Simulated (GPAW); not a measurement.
# Se K ELNES/XANES of TiSe2 (P-3m1) from DFT, part 2 of 2

What does one-electron theory with a core hole give for the Se K edge of TiSe2 (P-3m1)?

GPAW 26.7.0; X-ray absorption from dipole matrix elements to empty bands, plane-wave PAW LDA.

So far. Step 3 (Spectrum without a core hole, Se atom 1): Main maxima below 30 eV (height): 2.8 eV (1.46), 11.0 eV (1.38), 22.4 eV (0.89) and 27.4 eV (0.92). A K edge sees empty p states; the first features are Se p mixed into the empty d states of the Ti neighbours, and the broad ones above probably into the cations' higher empty bands. Step 5 (Spectrum with XCH, Se atom 1): Main maxima below 30 eV (height): 2.4 eV (1.26) and 9.6 eV (1.52). 

**7. Spectrum with XCH, Se atom 1**

A smaller cell brings the holes closer; here they are 3.5 Å apart.

Changed against the first core-hole run: supercell atoms from 9 to 3; the field's mesh follows (4×5×5 to 8×8×4).

xas.py

```python
import numpy as np
from ase import Atoms
from ase.parallel import parprint, paropen
from gpaw import GPAW, PW, FermiDirac, Mixer, MixerDif, setup_paths
from gpaw.test import gen
setup_paths.insert(0, '.')
gen('Se', name='fch1s', xcname='LDA', corehole=(1, 0, 1), write_xml=True)
from gpaw.mpi import world
world.barrier()

atoms = Atoms('Se2Ti',
    cell=[[3.536, 0, 0],
     [-1.768, 3.06226583, 0],
     [0, 0, 6.004]],
    scaled_positions=[[0.66666667, 0.33333333, 0.7448],
     [0.33333333, 0.66666667, 0.2552],
     [0, 0, 0]],
    pbc=True)
atoms.calc = calc = GPAW(legacy_gpaw=True, mode=PW(430, force_complex_dtype=True), xc='LDA', setups={0: 'fch1s'},
    kpts={'size': (8, 8, 4), 'gamma': True}, occupations=FermiDirac(0.1),
    charge=-1, mixer=Mixer(0.1, 5, 50), maxiter=150,
    convergence={'density': 0.0001, 'eigenstates': 1e-6}, txt='scf.txt')
energy = atoms.get_potential_energy() + calc.get_reference_energy()
ef = calc.get_fermi_level()
out = dict(energy=energy, fermi=ef, forces=atoms.get_forces().tolist())
parprint(f'all-electron energy {energy:.4f} eV, Fermi level {ef:.4f} eV')
ev = np.array([[calc.get_eigenvalues(k, s) for k in range(len(calc.get_ibz_k_points()))] for s in range(calc.get_number_of_spins())])
out['homo'], out['lumo'], out['counts'] = ev[ev < ef].max(), ev[ev > ef].min(), sorted(set((ev < ef).sum((0, 2)).tolist()))
out['filled'] = (ev[:, 0] < ef).sum(1).tolist()

from ase.units import Ha
from gpaw.xas import dipole_matrix_elements
nb = int(calc.get_number_of_electrons() / 2) + 47
top, nb = nb, nb + 8 + nb // 12
nscf = calc.fixed_density(kpts={'size': (8, 8, 5), 'gamma': True}, nbands=nb,
    convergence={'bands': top, 'eigenstates': 5e-3}, maxiter=60, txt='nscf.txt')
cell = atoms.cell.array
ops = [cell.T @ U.T @ np.linalg.inv(cell.T) for U in nscf.wfs.kd.symmetry.op_scc]
E = np.arange(-6, 34, 0.1)
fwhm = np.interp(E, [4, 25], [2.33, 3.5])
Y, X, zero, highest = 0, 0, 1e9, 1e9
for spin in range(nscf.get_number_of_spins()):
    wfs = nscf.wfs
    mine = wfs.bd.get_slice()  # this rank's bands
    A = dipole_matrix_elements(wfs.setups[0])
    eps = np.zeros((wfs.kd.nibzkpts, nb))
    d = np.zeros((3, A.shape[1], wfs.kd.nibzkpts, nb), complex)
    for kpt in wfs.kpt_u:
        if kpt.s == spin and 0 in kpt.P_ani:
            eps[kpt.k, mine] = kpt.eps_n * Ha
            d[:, :, kpt.k, mine] = (kpt.weight * wfs.nspins / 2) ** 0.5 * np.inner(A, kpt.P_ani[0])
    world.sum(eps)
    world.sum(d)
    T = np.einsum('amkn,bmkn->abkn', d, d.conj()).real
    T = sum(np.einsum('ai,ijkn,bj->abkn', R, T, R) for R in ops) / len(ops)
    empty = eps > ef
    zero, highest = min(zero, eps[empty].min()), min(highest, eps[:, top - 1].min())
    lines = [(eps, T, empty)] if spin == 0 else lines + [(eps, T, empty)]
for eps, T, empty in lines:
    f = np.einsum('aakn->akn', T).reshape(3, -1)
    x = eps.ravel() - zero
    w = np.interp(x, E, fwhm) / 2.35482
    g = np.exp(-0.5 * ((E[:, None] - x) / w) ** 2) / (w * (2 * np.pi) ** 0.5)
    Y = Y + (f * empty.ravel()) @ g.T
    X = X + (f * ~empty.ravel()) @ g.T
out.update(E=E.round(2).tolist(), xas=Y.tolist(), xes=X.tolist(), zero=zero, valid=highest - zero, nk=len(eps), nb=nb)
for i in range(0, len(E), 10):
    parprint(f'{E[i]:7.2f}', *(f'{v:10.3e}' for v in Y[:, i]))
import json
with paropen('out.json', 'w') as f:
    json.dump(out, f)
```

Command:

```sh
> OMP_NUM_THREADS=1 mpirun -n 4 gpaw python xas.py
```

The job ended after 19 s (4 MPI ranks of AMD EPYC 9R14 (Zen 4), shared host; peak memory 0.24 GiB; 75 s of CPU time).

These settings depart from the first run's and aren't meant as converged.

Against the first run the r.m.s. difference is 13 %. The highest intensity below 24 eV goes from 9.6 eV (1.52) to 9.4 eV (1.56).

```
E (eV)  first run  this run
  -2.0       0.02      0.02
  -0.5       0.30      0.33
   1.0       0.95      0.92
   2.5       1.25      1.02
   4.0       0.58      0.51
   5.5       0.43      0.77
   7.0       0.98      1.25
   8.5       1.42      1.52
  10.0       1.51      1.54
  11.5       1.33      1.25
  13.0       1.08      0.92
  14.5       0.97      0.84
  16.0       0.88      0.82
  17.5       0.82      0.79
  19.0       0.86      0.90
  20.5       0.94      1.03
  22.0       0.94      0.98
  23.5       0.94      0.94
  25.0       0.96      1.00
  26.5       1.00      0.98
  28.0       1.03      0.98
  29.5       1.05      1.10
  31.0       1.11      1.18
```

**8. With and without the hole**

Both curves are counted from their own zero, so only the shift of weight within the empty states shows.

```
E (eV)  no hole   XCH
  -2.0     0.02  0.02
  -1.0     0.18  0.14
   0.0     0.61  0.51
   1.0     1.09  0.95
   2.0     1.35  1.23
   3.0     1.45  1.13
   4.0     0.99  0.58
   5.0     0.41  0.34
   6.0     0.39  0.59
   7.0     0.69  0.98
   8.0     0.98  1.31
   9.0     1.20  1.49
  10.0     1.34  1.51
  11.0     1.38  1.42
  12.0     1.32  1.24
  13.0     1.18  1.08
  14.0     1.07  1.00
  15.0     0.98  0.94
  16.0     0.89  0.88
  17.0     0.84  0.83
  18.0     0.82  0.82
  19.0     0.81  0.86
  20.0     0.80  0.92
  21.0     0.83  0.94
  22.0     0.88  0.94
  23.0     0.88  0.94
  24.0     0.83  0.94
  25.0     0.82  0.96
  26.0     0.87  0.99
  27.0     0.91  1.01
  28.0     0.91  1.03
  29.0     0.89  1.04
  30.0     0.90  1.07
  31.0     0.96  1.11
  32.0     1.02  1.15
```

With each curve scaled to its own mean, the area from −2 to 6 eV with the hole is 5.2 against 6.3, and the centre of weight from −1 to 20 eV moves by +0.3 eV (first and strongest maxima below 20 eV: 2.8 eV (1.46) and 11.0 eV (1.38) without the hole, 2.4 eV (1.26) and 9.6 eV (1.52) with it): the near-edge weight falls against the higher-lying part.

**9. What came out**

```json
{
  "absorber and edge": "Se K, atom 1 of the ground-state input (counted from 1)",
  "surroundings": "3 Ti at 2.55 Å (pyramidal, site symmetry 3m)",
  "highest intensity below 24 eV": "9.6 eV above the zero, height 1.52"
}
```

What this shows: The Se K edge of atom 1, with 3 Ti at 2.55 Å (pyramidal, site symmetry 3m), has its highest intensity of the first 24 eV at 9.6 eV above the zero, 1.5 times the mean level of the first 20 eV (Gaussian full width 2.33 eV up to 4 eV, rising linearly to 3.5 eV at 25 eV). With each curve scaled to its own mean, the area from −2 to 6 eV with the hole is 5.2 against 6.3, and the centre of weight from −1 to 20 eV moves by +0.3 eV (first and strongest maxima below 20 eV: 2.8 eV (1.46) and 11.0 eV (1.38) without the hole, 2.4 eV (1.26) and 9.6 eV (1.52) with it): the near-edge weight falls against the higher-lying part. A cell with holes 3.5 Å apart changes the curve by 13 % r.m.s. (9 % after the best shift). At the Se K edge of atom 1 polarisation matters most near 1.0 eV, where the curves differ by 0.3 on this scale. 1 further run of this session is left out of this account as redundant. The script folds with a Gaussian, whereas the core hole's own line is a Lorentzian, so the onset is too steep and the first peak too high. The unit cell's mesh shows no gap over 0.35 eV. That is right for a metallic compound; for a small-gap or correlated insulator it would be the fault of the functional or of the assumed magnetic order, and the hole would be screened too well. The holes are only 6.0 Å apart, so the shape is probably not converged with cell size; no larger cell was run here. The structure is a published determination, not relaxed.

[Logs are printed without paths, hosts, clocks, repeated set-up lines and the standing remarks that a program may print on its own settings, such as how far it seeks lower states.]

[Hosts, paths, dates, database ids (printed as entryN), source tags and the programs' standing remarks are cut or masked in the printed files.]

[Lists of maxima count a maximum above −3 eV only where it reaches 4 % of the highest in the window and stands out from its surroundings by 2 % of it (1.5 % where it reaches 55 %); shoulders and weaker maxima are passed over, and of the rest the first, up to two pre-edge ones and the few strongest are named.]
